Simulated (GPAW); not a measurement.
Planning a run of GPAW 26.7.0 on CaF2 (Fluorite). The input:

```python
import json
import numpy as np
from gpaw.mpi import world
from gpaw.response.g0w0 import G0W0

gw = G0W0('full.gpw',
    filename='gw',
    kpts=[0, 12],
    bands=(10, 14),
    ecut=105,
    nbands=99,
    integrate_gamma='WS',
    ppa=True,
    xc='rALDA',
    fxc_mode='GWG')
gw.calculate()
res = {mode: {k: v for k, v in r.items() if k != 'sigma_eskwn'}
       for mode, r in gw.all_results.items()}

if world.rank == 0:
    with open('result.json', 'w') as f:
        json.dump(res, f, default=lambda x: x.tolist())
```

```sh
mpirun -n 12 gpaw python run.py
```

The stored states that it reads are on a 6×6×6 mesh. Symmetry: Fm-3m, No. 225, cubic system. Conventional cell: a = 5.462 Å, b = 5.462 Å, c = 5.462 Å, α = 90.00°, β = 90.00°, γ = 90.00°. Ca has 8 F at 2.37 Å nearest. Nearest to F lie 4 Ca at 2.37 Å. Farther neighbours and most contacts between anions are not listed.

Estimate wall time and host memory on 12 MPI ranks of Arm Neoverse V1, shared host.

It took 97 s; on shared hardware allow 49 s to 3.2 min. Peak host memory was 6.3 GiB.

The screening grows as filled bands × empty bands × pairs of k points, times the square of the screening basis for the matrix.

[Paths, hosts, dates, memory and timing lines, banners, echoed tables and standing remarks are left out of the program output.]

[Logs are printed without paths, hosts, clocks, repeated set-up lines and the standing remarks that a program may print on its own settings, such as how far it seeks lower states.]

[Runs of the session that timed out or met a known fault of the program may be left out.]

[Hosts, paths, dates, database ids (printed as entryN), source tags and the programs' standing remarks are cut or masked in the printed files.]
